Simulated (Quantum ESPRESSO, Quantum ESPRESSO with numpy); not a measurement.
# Strain and the band edges of CaF2 (Fluorite)

Aim: how do the band edges of CaF2 (Fluorite) move and split under small strains?

Method: DFT LDA, scalar-relativistic, plane waves, PseudoDojo norm-conserving pseudopotentials, in Quantum ESPRESSO 7.5.

Report form: the programs' logs are mostly left out.

## (1) Set-up

Symmetry: Fm-3m, No. 225, cubic system. Conventional cell: a = 5.462 Å, b = 5.462 Å, c = 5.462 Å, α = 90.00°, β = 90.00°, γ = 90.00°. Nearest to Ca lie 8 F at 2.37 Å. F has 4 Ca at 2.37 Å nearest. Farther neighbours and most contacts between anions are not listed.

## (2) Ground state

The self-consistent density of the unstrained cell, on which its band runs build.

Input file scf.in:

```
 &control
    calculation='scf',
    prefix='x',
    outdir='./tmp',
    pseudo_dir='./pseudo',
    tprnfor=.true.,
    tstress=.true.,
 /
 &system
    ibrav=0,
    nat=3,
    ntyp=2,
    ecutwfc=84.0,
    occupations='fixed',
    nbnd=14,
 /
 &electrons
    conv_thr=1.0d-12,
    mixing_beta=0.7,
    electron_maxstep=100,
 /
ATOMIC_SPECIES
 Ca     40.0780  Ca.upf
 F      18.9984  F.upf
CELL_PARAMETERS angstrom
     0.000000000    2.731000000    2.731000000
     2.731000000    0.000000000    2.731000000
     2.731000000    2.731000000    0.000000000
ATOMIC_POSITIONS crystal
 Ca     0.000000000   0.000000000   0.000000000
 F      0.250000000   0.250000000   0.250000000
 F      0.750000000   0.750000000   0.750000000
K_POINTS automatic
 8 8 8 0 0 0
```

Launch:

```sh
> OMP_NUM_THREADS=1 mpirun -n 8 pw.x -nk 8 -in scf.in > scf.out
```

Elapsed: 4.3 s, on 8 MPI ranks of Intel Xeon 6975P-C (Granite Rapids), shared host; peak memory 0.08 GiB.

Numbers from this step:

```
free energy                  : -2397.3337 eV
energy per atom              : -799.1112 eV
volume per atom              : 13.58 Å³
pressure                     : -6.708 GPa
gap on the ground-state mesh : 6.947 eV
```

At this level the gap is 6.95 eV on the k-mesh of the self-consistent run, which can miss the band edges.

## (3) Curvature at the band edges

The curvature is taken from levels at small steps around each extremum, in 13 directions and at two step lengths.

Input file bands.in:

```
 &control
  verbosity = 'high'
    calculation='bands',
    prefix='x',
    outdir='./tmp',
    pseudo_dir='./pseudo',
 /
 &system
  nbnd = 21
    ibrav=0,
    nat=3,
    ntyp=2,
    ecutwfc=84.0,
    occupations='fixed',
 /
 &electrons
  diago_full_acc = .true.
  diago_thr_init = 1.0d-9
    conv_thr=1.0d-12,
    mixing_beta=0.7,
    electron_maxstep=100,
 /
ATOMIC_SPECIES
 Ca     40.0780  Ca.upf
 F      18.9984  F.upf
CELL_PARAMETERS angstrom
     0.000000000    2.731000000    2.731000000
     2.731000000    0.000000000    2.731000000
     2.731000000    2.731000000    0.000000000
ATOMIC_POSITIONS crystal
 Ca     0.000000000   0.000000000   0.000000000
 F      0.250000000   0.250000000   0.250000000
 F      0.750000000   0.750000000   0.750000000
K_POINTS crystal
 159
   0.000000000  0.000000000  0.000000000 1
   0.000000000  0.003477217  0.003477217 1
   0.003477217  0.000000000  0.003477217 1
   0.003477217  0.003477217  0.000000000 1
   0.002458764  0.002458764  0.004917528 1
  -0.002458764  0.002458764  0.000000000 1
   0.002458764  0.004917528  0.002458764 1
  -0.002458764  0.000000000  0.002458764 1
      [... 151 more points cut here ...]
```

Launch:

```sh
> OMP_NUM_THREADS=1 mpirun -n 8 pw.x -nk 8 -in bands.in > bands.out
```

Run time: 9.7 s. Hardware: 8 MPI ranks; peak memory 0.08 GiB; 75 s of CPU time.

Numbers from this step:

- gap: 6.948 eV
- least direct gap at the extrema: 7.206 eV

Principal masses from central differences at 0.008 and 0.03 1/Å; none where several bands meet, where no mass tensor could be fitted or where the gap at the point is too small for a parabola; 0.04 and 0.08 1/Å away from Γ, extrapolated to zero step, since the plane-wave count jumps with k. Band extrema:

| band | point | k1 | k2 | k3 | valleys in the zone | degeneracy | E - E_VBM (eV) | direct gap there (eV) | m1 (m_e) | m2 (m_e) | m3 (m_e) | DOS mass of one valley (m_e) | conductivity mass (m_e) | non-parabolicity (1/eV) |
| --- | --- | --- | --- | --- | --- | --- | --- | --- | --- | --- | --- | --- | --- | --- |
| conduction | Γ | 0 | 0 | 0 | 1 | 1 | 6.948 | 7.206 | 0.545 | 0.545 | 0.545 | 0.545 | 0.545 | - |
| conduction | X | 0 | 0.5 | 0.5 | 3 | 1 | 7.899 | 7.899 | 1.55 | 1.87 | 1.87 | 1.75 | 1.75 | - |
| valence | X | 0 | 0.5 | 0.5 | 3 | 1 | 0 | 7.899 | 0.783 | 7.24 | 7.24 | 3.45 | 1.93 | - |

The refined gap is 6.948 eV, within a few meV of the value on the ground-state mesh.

## (4) Ground state of the strained cell: uniform, +1 %

Uniform scaling of the cell gives the volume potentials and the stiffness against it.

The cell differs from the one that the last finished run ended in (a 3.862 → 3.901 Å, b 3.862 → 3.901 Å, c 3.862 → 3.901 Å).

Edit scf.in of step 2 so:

```diff
@@ -17,3 +17,3 @@
  &electrons
-    conv_thr=1.0d-12,
+    conv_thr=1.0d-10,
     mixing_beta=0.7,
@@ -25,5 +25,5 @@
 CELL_PARAMETERS angstrom
-     0.000000000    2.731000000    2.731000000
-     2.731000000    0.000000000    2.731000000
-     2.731000000    2.731000000    0.000000000
+     0.000000000    2.758310000    2.758310000
+     2.758310000    0.000000000    2.758310000
+     2.758310000    2.758310000    0.000000000
 ATOMIC_POSITIONS crystal
@@ -33,2 +33,2 @@
 K_POINTS automatic
- 8 8 8 0 0 0
+ 6 6 6 0 0 0
```

Launch:

```sh
> OMP_NUM_THREADS=1 mpirun -n 8 pw.x -nk 8 -in scf.in > scf.out
```

It took 2.5 s on 8 MPI ranks; peak memory 0.32 GiB; 18 s of CPU time.

The run ends at a pressure of -8.64 GPa.

## (5) Strained cell: uniform, +1 %

The levels at the band extrema in this cell.

Input file bands.in:

```
 &control
  verbosity = 'high'
    calculation='bands',
    prefix='x',
    outdir='./tmp',
    pseudo_dir='./pseudo',
 /
 &system
  nbnd = 18
    ibrav=0,
    nat=3,
    ntyp=2,
    ecutwfc=84.0,
    occupations='fixed',
 /
 &electrons
  diago_full_acc = .true.
  diago_thr_init = 1.0d-9
    conv_thr=1.0d-10,
    mixing_beta=0.7,
    electron_maxstep=100,
 /
ATOMIC_SPECIES
 Ca     40.0780  Ca.upf
 F      18.9984  F.upf
CELL_PARAMETERS angstrom
     0.000000000    2.758310000    2.758310000
     2.758310000    0.000000000    2.758310000
     2.758310000    2.758310000    0.000000000
ATOMIC_POSITIONS crystal
 Ca     0.000000000   0.000000000   0.000000000
 F      0.250000000   0.250000000   0.250000000
 F      0.750000000   0.750000000   0.750000000
K_POINTS crystal
 4
   0.000000000  0.000000000  0.000000000 1
   0.000000000  0.500000000  0.500000000 1
   0.500000000  0.000000000  0.500000000 1
   0.500000000  0.500000000  0.000000000 1
```

Launch:

```sh
> OMP_NUM_THREADS=1 mpirun -n 8 pw.x -nk 8 -in bands.in > bands.out
```

It took 1.3 s on 8 MPI ranks; peak memory 0.32 GiB; 8.8 s of CPU time.

From the highest filled level of the list; bands 1 to 12 are filled. Levels at the listed points:

| k1 | k2 | k3 | band 10 (eV) | band 11 (eV) | band 12 (eV) | band 13 (eV) | band 14 (eV) | band 15 (eV) |
| --- | --- | --- | --- | --- | --- | --- | --- | --- |
| 0 | 0 | 0 | -0.2536 | -0.2536 | -0.2536 | 6.774 | 8.951 | 8.951 |
| 0 | 0.5 | 0.5 | -0.3521 | -0.3521 | 0 | 7.819 | 9.284 | 9.878 |
| 0.5 | 0 | 0.5 | -0.3521 | -0.3521 | 0 | 7.819 | 9.284 | 9.878 |
| 0.5 | 0.5 | 0 | -0.3521 | -0.3521 | 0 | 7.819 | 9.284 | 9.878 |

## (6) Ground state of the strained cell: uniform, -1 %

The same strain reversed: the difference of the two runs gives the linear term.

The cell differs from the one that the last finished run ended in (a 3.901 → 3.824 Å, b 3.901 → 3.824 Å, c 3.901 → 3.824 Å).

Edit scf.in of step 4 so:

```diff
@@ -25,5 +25,5 @@
 CELL_PARAMETERS angstrom
-     0.000000000    2.758310000    2.758310000
-     2.758310000    0.000000000    2.758310000
-     2.758310000    2.758310000    0.000000000
+     0.000000000    2.703690000    2.703690000
+     2.703690000    0.000000000    2.703690000
+     2.703690000    2.703690000    0.000000000
 ATOMIC_POSITIONS crystal
```

Launch:

```sh
> OMP_NUM_THREADS=1 mpirun -n 8 pw.x -nk 8 -in scf.in > scf.out
```

Run time: 2.4 s. Hardware: 8 MPI ranks; peak memory 0.32 GiB.

The run ends at a pressure of -4.44 GPa.

## (7) Strained cell: uniform, -1 %

Edit bands.in of step 5 so:

```diff
@@ -26,5 +26,5 @@
 CELL_PARAMETERS angstrom
-     0.000000000    2.758310000    2.758310000
-     2.758310000    0.000000000    2.758310000
-     2.758310000    2.758310000    0.000000000
+     0.000000000    2.703690000    2.703690000
+     2.703690000    0.000000000    2.703690000
+     2.703690000    2.703690000    0.000000000
 ATOMIC_POSITIONS crystal
```

Launch:

```sh
> OMP_NUM_THREADS=1 mpirun -n 8 pw.x -nk 8 -in bands.in > bands.out
```

The job ended after 1.4 s (8 MPI ranks; peak memory 0.32 GiB; 9.3 s of CPU time).

From the highest filled level of the list; bands 1 to 12 are filled. Levels at the listed points:

| k1 | k2 | k3 | band 10 (eV) | band 11 (eV) | band 12 (eV) | band 13 (eV) | band 14 (eV) | band 15 (eV) |
| --- | --- | --- | --- | --- | --- | --- | --- | --- |
| 0 | 0 | 0 | -0.2636 | -0.2636 | -0.2636 | 7.127 | 9.178 | 9.178 |
| 0 | 0.5 | 0.5 | -0.3879 | -0.3879 | 0 | 7.978 | 9.63 | 10.2 |
| 0.5 | 0 | 0.5 | -0.3879 | -0.3879 | 0 | 7.978 | 9.63 | 10.2 |
| 0.5 | 0.5 | 0 | -0.3879 | -0.3879 | 0 | 7.978 | 9.63 | 10.2 |

## (8) Ground state of the strained cell: along z, +1 %

A stretch along z lowers the symmetry: it can split degenerate edges and shift valleys on the z axis against those on x and y.

The cell differs from the one that the last finished run ended in (a 3.824 → 3.882 Å, b 3.824 → 3.882 Å, c 3.824 → 3.862 Å, γ 60.0 → 59.7°).

Edit scf.in of step 6 so:

```diff
@@ -25,5 +25,5 @@
 CELL_PARAMETERS angstrom
-     0.000000000    2.703690000    2.703690000
-     2.703690000    0.000000000    2.703690000
-     2.703690000    2.703690000    0.000000000
+     0.000000000    2.731000000    2.758310000
+     2.731000000    0.000000000    2.758310000
+     2.731000000    2.731000000    0.000000000
 ATOMIC_POSITIONS crystal
```

Launch:

```sh
> OMP_NUM_THREADS=1 mpirun -n 8 pw.x -nk 8 -in scf.in > scf.out
```

Wall time 3.8 s (8 MPI ranks); peak memory 0.32 GiB.

The run ends at a pressure of -7.38 GPa.

## (9) Strained cell: along z, +1 %

Edit bands.in of step 7 so:

```diff
@@ -26,5 +26,5 @@
 CELL_PARAMETERS angstrom
-     0.000000000    2.703690000    2.703690000
-     2.703690000    0.000000000    2.703690000
-     2.703690000    2.703690000    0.000000000
+     0.000000000    2.731000000    2.758310000
+     2.731000000    0.000000000    2.758310000
+     2.731000000    2.731000000    0.000000000
 ATOMIC_POSITIONS crystal
```

Launch:

```sh
> OMP_NUM_THREADS=1 mpirun -n 8 pw.x -nk 8 -in bands.in > bands.out
```

Wall time 1.4 s (8 MPI ranks); peak memory 0.32 GiB.

From the highest filled level of the list; bands 1 to 12 are filled. Levels at the listed points:

| k1 | k2 | k3 | band 10 (eV) | band 11 (eV) | band 12 (eV) | band 13 (eV) | band 14 (eV) | band 15 (eV) |
| --- | --- | --- | --- | --- | --- | --- | --- | --- |
| 0 | 0 | 0 | -0.3212 | -0.2529 | -0.2529 | 6.868 | 8.976 | 9.041 |
| 0 | 0.5 | 0.5 | -0.4312 | -0.3491 | 0 | 7.854 | 9.401 | 9.966 |
| 0.5 | 0 | 0.5 | -0.4312 | -0.3491 | 0 | 7.854 | 9.401 | 9.966 |
| 0.5 | 0.5 | 0 | -0.3661 | -0.3661 | -0.0552 | 7.848 | 9.331 | 9.966 |

## (10) Ground state of the strained cell: along z, -1 %

The cell differs from the one that the last finished run ended in (a 3.882 → 3.843 Å, b 3.882 → 3.843 Å, α 60.2 → 59.8°, β 60.2 → 59.8°, γ 59.7 → 60.3°).

Edit scf.in of step 8 so:

```diff
@@ -25,4 +25,4 @@
 CELL_PARAMETERS angstrom
-     0.000000000    2.731000000    2.758310000
-     2.731000000    0.000000000    2.758310000
+     0.000000000    2.731000000    2.703690000
+     2.731000000    0.000000000    2.703690000
      2.731000000    2.731000000    0.000000000
```

Launch:

```sh
> OMP_NUM_THREADS=1 mpirun -n 8 pw.x -nk 8 -in scf.in > scf.out
```

The job ended after 3.7 s (8 MPI ranks; peak memory 0.32 GiB).

The run ends at a pressure of -5.99 GPa.

## (11) Strained cell: along z, -1 %

Edit bands.in of step 9 so:

```diff
@@ -26,4 +26,4 @@
 CELL_PARAMETERS angstrom
-     0.000000000    2.731000000    2.758310000
-     2.731000000    0.000000000    2.758310000
+     0.000000000    2.731000000    2.703690000
+     2.731000000    0.000000000    2.703690000
      2.731000000    2.731000000    0.000000000
```

Launch:

```sh
> OMP_NUM_THREADS=1 mpirun -n 8 pw.x -nk 8 -in bands.in > bands.out
```

It took 1.4 s on 8 MPI ranks; peak memory 0.32 GiB.

From the highest filled level of the list; bands 1 to 12 are filled. Levels at the listed points:

| k1 | k2 | k3 | band 10 (eV) | band 11 (eV) | band 12 (eV) | band 13 (eV) | band 14 (eV) | band 15 (eV) |
| --- | --- | --- | --- | --- | --- | --- | --- | --- |
| 0 | 0 | 0 | -0.3226 | -0.3226 | -0.2515 | 6.966 | 9.029 | 9.1 |
| 0 | 0.5 | 0.5 | -0.4487 | -0.3629 | -0.0575 | 7.883 | 9.45 | 10.05 |
| 0.5 | 0 | 0.5 | -0.4487 | -0.3629 | -0.0575 | 7.883 | 9.45 | 10.05 |
| 0.5 | 0.5 | 0 | -0.4304 | -0.4304 | 0 | 7.89 | 9.521 | 10.05 |

## (12) Ground state of the strained cell: shear along [111], +1 %

A shear along [111] gives the trigonal potential and C44. The ions follow it, since the sublattices can shift against each other.

The cell differs from the one that the last finished run ended in (a 3.843 → 3.901 Å, b 3.843 → 3.901 Å, c 3.862 → 3.901 Å, α 59.8 → 58.7°, β 59.8 → 58.7°, γ 60.3 → 58.7°).

Input file relax.in:

```
 &control
    calculation='relax',
    prefix='x',
    outdir='./tmp',
    pseudo_dir='./pseudo',
    tprnfor=.true.,
    tstress=.true.,
    forc_conv_thr=1.5d-04,
    etot_conv_thr=1.0d-06,
    nstep=40,
 /
 &system
    ibrav=0,
    nat=3,
    ntyp=2,
    ecutwfc=84.0,
    occupations='fixed',
    nbnd=14,
 /
 &electrons
    conv_thr=1.0d-10,
    mixing_beta=0.7,
    electron_maxstep=100,
 /
 &ions
 /
ATOMIC_SPECIES
 Ca     40.0780  Ca.upf
 F      18.9984  F.upf
CELL_PARAMETERS angstrom
     0.054620000    2.758310000    2.758310000
     2.758310000    0.054620000    2.758310000
     2.758310000    2.758310000    0.054620000
ATOMIC_POSITIONS crystal
 Ca     0.000000000   0.000000000   0.000000000
 F      0.250000000   0.250000000   0.250000000
 F      0.750000000   0.750000000   0.750000000
K_POINTS automatic
 6 6 6 0 0 0
```

Launch:

```sh
> OMP_NUM_THREADS=1 mpirun -n 8 pw.x -nk 8 -in relax.in > relax.out
```

Run time: 12 s. Hardware: 8 MPI ranks; peak memory 0.32 GiB; 90 s of CPU time.

## (13) Strained cell: shear along [111], +1 %

Edit bands.in of step 11 so:

```diff
@@ -22,3 +22,3 @@
  /
-ATOMIC_SPECIES
+ ATOMIC_SPECIES
  Ca     40.0780  Ca.upf
@@ -26,9 +26,9 @@
 CELL_PARAMETERS angstrom
-     0.000000000    2.731000000    2.703690000
-     2.731000000    0.000000000    2.703690000
-     2.731000000    2.731000000    0.000000000
+     0.054620000    2.758310000    2.758310000
+     2.758310000    0.054620000    2.758310000
+     2.758310000    2.758310000    0.054620000
 ATOMIC_POSITIONS crystal
  Ca     0.000000000   0.000000000   0.000000000
- F      0.250000000   0.250000000   0.250000000
- F      0.750000000   0.750000000   0.750000000
+ F      0.249265663   0.249265663   0.249265663
+ F      0.750734337   0.750734337   0.750734337
 K_POINTS crystal
```

Launch:

```sh
> OMP_NUM_THREADS=1 mpirun -n 8 pw.x -nk 8 -in bands.in > bands.out
```

Elapsed: 1.4 s, on 8 MPI ranks; peak memory 0.32 GiB.

From the highest filled level of the list; bands 1 to 12 are filled. Levels at the listed points:

| k1 | k2 | k3 | band 10 (eV) | band 11 (eV) | band 12 (eV) | band 13 (eV) | band 14 (eV) | band 15 (eV) |
| --- | --- | --- | --- | --- | --- | --- | --- | --- |
| 0 | 0 | 0 | -0.2686 | -0.2686 | -0.2354 | 6.951 | 9.069 | 9.069 |
| 0 | 0.5 | 0.5 | -0.4094 | -0.3319 | 0 | 7.904 | 9.453 | 10.05 |
| 0.5 | 0 | 0.5 | -0.4094 | -0.3319 | 0 | 7.904 | 9.453 | 10.05 |
| 0.5 | 0.5 | 0 | -0.4094 | -0.3319 | 0 | 7.904 | 9.453 | 10.05 |

## (14) Ground state of the strained cell: shear along [111], -1 %

The opposite sign, so that central differences cancel the even orders.

The cell differs from the one that the last finished run ended in (a 3.901 → 3.824 Å, b 3.901 → 3.824 Å, c 3.901 → 3.824 Å, α 58.7 → 61.3°, β 58.7 → 61.3°, γ 58.7 → 61.3°).

Edit relax.in of step 12 so:

```diff
@@ -30,5 +30,5 @@
 CELL_PARAMETERS angstrom
-     0.054620000    2.758310000    2.758310000
-     2.758310000    0.054620000    2.758310000
-     2.758310000    2.758310000    0.054620000
+    -0.054620000    2.703690000    2.703690000
+     2.703690000   -0.054620000    2.703690000
+     2.703690000    2.703690000   -0.054620000
 ATOMIC_POSITIONS crystal
```

Launch:

```sh
> OMP_NUM_THREADS=1 mpirun -n 8 pw.x -nk 8 -in relax.in > relax.out
```

The job ended after 12 s (8 MPI ranks; peak memory 0.32 GiB; 91 s of CPU time).

The relaxation ends 0.2 meV an atom lower, with a largest force of 6.1e-5 eV/Å.

## (15) Strained cell: shear along [111], -1 %

Edit bands.in of step 13 so:

```diff
@@ -26,9 +26,9 @@
 CELL_PARAMETERS angstrom
-     0.054620000    2.758310000    2.758310000
-     2.758310000    0.054620000    2.758310000
-     2.758310000    2.758310000    0.054620000
+    -0.054620000    2.703690000    2.703690000
+     2.703690000   -0.054620000    2.703690000
+     2.703690000    2.703690000   -0.054620000
 ATOMIC_POSITIONS crystal
  Ca     0.000000000   0.000000000   0.000000000
- F      0.249265663   0.249265663   0.249265663
- F      0.750734337   0.750734337   0.750734337
+ F      0.251138113   0.251138113   0.251138113
+ F      0.748861887   0.748861887   0.748861887
 K_POINTS crystal
```

Launch:

```sh
> OMP_NUM_THREADS=1 mpirun -n 8 pw.x -nk 8 -in bands.in > bands.out
```

Wall time 1.4 s (8 MPI ranks); peak memory 0.32 GiB; 8.9 s of CPU time.

From the highest filled level of the list; bands 1 to 12 are filled. Levels at the listed points:

| k1 | k2 | k3 | band 10 (eV) | band 11 (eV) | band 12 (eV) | band 13 (eV) | band 14 (eV) | band 15 (eV) |
| --- | --- | --- | --- | --- | --- | --- | --- | --- |
| 0 | 0 | 0 | -0.2791 | -0.247 | -0.247 | 6.95 | 9.068 | 9.068 |
| 0 | 0.5 | 0.5 | -0.4078 | -0.3337 | 0 | 7.903 | 9.452 | 10.05 |
| 0.5 | 0 | 0.5 | -0.4078 | -0.3337 | 0 | 7.903 | 9.452 | 10.05 |
| 0.5 | 0.5 | 0 | -0.4078 | -0.3337 | 0 | 7.903 | 9.452 | 10.05 |

## (16) Deformation potentials

Levels of different cells share no zero. Differences between bands need none; single edges are taken against the potential at the nuclei and a deep semicore band.

This step: DFT LDA, scalar-relativistic, plane waves, PseudoDojo norm-conserving pseudopotentials (Quantum ESPRESSO with numpy post-processing).

Numbers from this step:

| Property | Result |
| --- | --- |
| bulk modulus | 70 GPa |
| conduction volume potential | -0.96 eV, from the deepest semicore band |
| valence volume potential | 4.933 eV, from the deepest semicore band |
| C11 | 147.8 GPa |
| C12 | 30.7 GPa |
| C44 | 30 GPa |
| effective acoustic potentials | 0.96 eV, electrons, as the scattering model takes them: the volume part, with a shear part where a uniaxial potential or b and d were obtained; below cubic symmetry the r.m.s. over the strain directions that were run, each counted once |
| volume deformation potential of the gap | -5.893 eV, dE_gap/dlnV |
| pressure coefficient of the gap | 84.2 meV/GPa |

Central differences at +-0.01; hydro per unit volume strain; trig: xy = yz = xz; mean over a degenerate set; potential at the nuclei: smooth potential under a Gaussian of 0.2 Å, mean over atoms; neither reference gives absolute potentials. Deformation, by row:

| strain | band | point | kx (Å⁻¹) | ky (Å⁻¹) | kz (Å⁻¹) | dE/d(strain), from the electrostatic potential at the nuclei (eV) | the same from the deepest semicore band (eV) | lowest branch less the mean (eV) | highest branch less the mean (eV) |
| --- | --- | --- | --- | --- | --- | --- | --- | --- | --- |
| hydro | conduction | Γ | 0 | 0 | 0 | -4.329 | -0.96 | - | - |
| hydro | valence | X | -1.15 | 0 | 0 | 1.564 | 4.933 | - | - |
| zz | conduction | Γ | 0 | 0 | 0 | -4.329 | -0.954 | - | - |
| zz | valence | X | -1.15 | 0 | 0 | 3.439 | 6.814 | - | - |
| zz | valence | X | 0 | 0 | -1.15 | -2.192 | 1.183 | - | - |
| trig | conduction | Γ | 0 | 0 | 0 | -0.006 | -0.031 | - | - |
| trig | valence | X | -1.15 | 0 | 0 | -0.03 | -0.055 | - | - |

One per cent more volume, by uniform scaling, moves the gap of 6.95 eV by -59 meV.

## (17) What came out

```yaml
bulk_modulus: 70 GPa
conduction_volume_potential: -0.96 eV, from the deepest semicore band
valence_volume_potential: 4.933 eV, from the deepest semicore band
c11: 147.8 GPa
c12: 30.7 GPa
c44: 30 GPa
effective_acoustic_potentials: 0.96 eV, electrons, as the scattering model takes them: the volume part, with a shear part where a uniaxial potential or b and d were obtained; below cubic symmetry the r.m.s. over the strain directions that were run, each counted once
volume_deformation_potential_of_the_gap: -5.893 eV, dE_gap/dlnV
pressure_coefficient_of_the_gap: 84.2 meV/GPa
```

**Reading.** The gap changes by -5.89 eV per unit of uniform volume strain, and by 84 meV per GPa of hydrostatic pressure. Uniform shrinking of the cell opens the gap. Differences between bands need no reference. Shifts of a single edge depend on the reference, and neither one used here is absolute.

[Launcher and loader lines and one remark on files are left out of these logs.]

[Logs are printed without paths, hosts, clocks, repeated set-up lines and the standing remarks that a program may print on its own settings, such as how far it seeks lower states.]

[Hosts, paths, dates, database ids (printed as entryN), source tags and the programs' standing remarks are cut or masked in the printed files.]
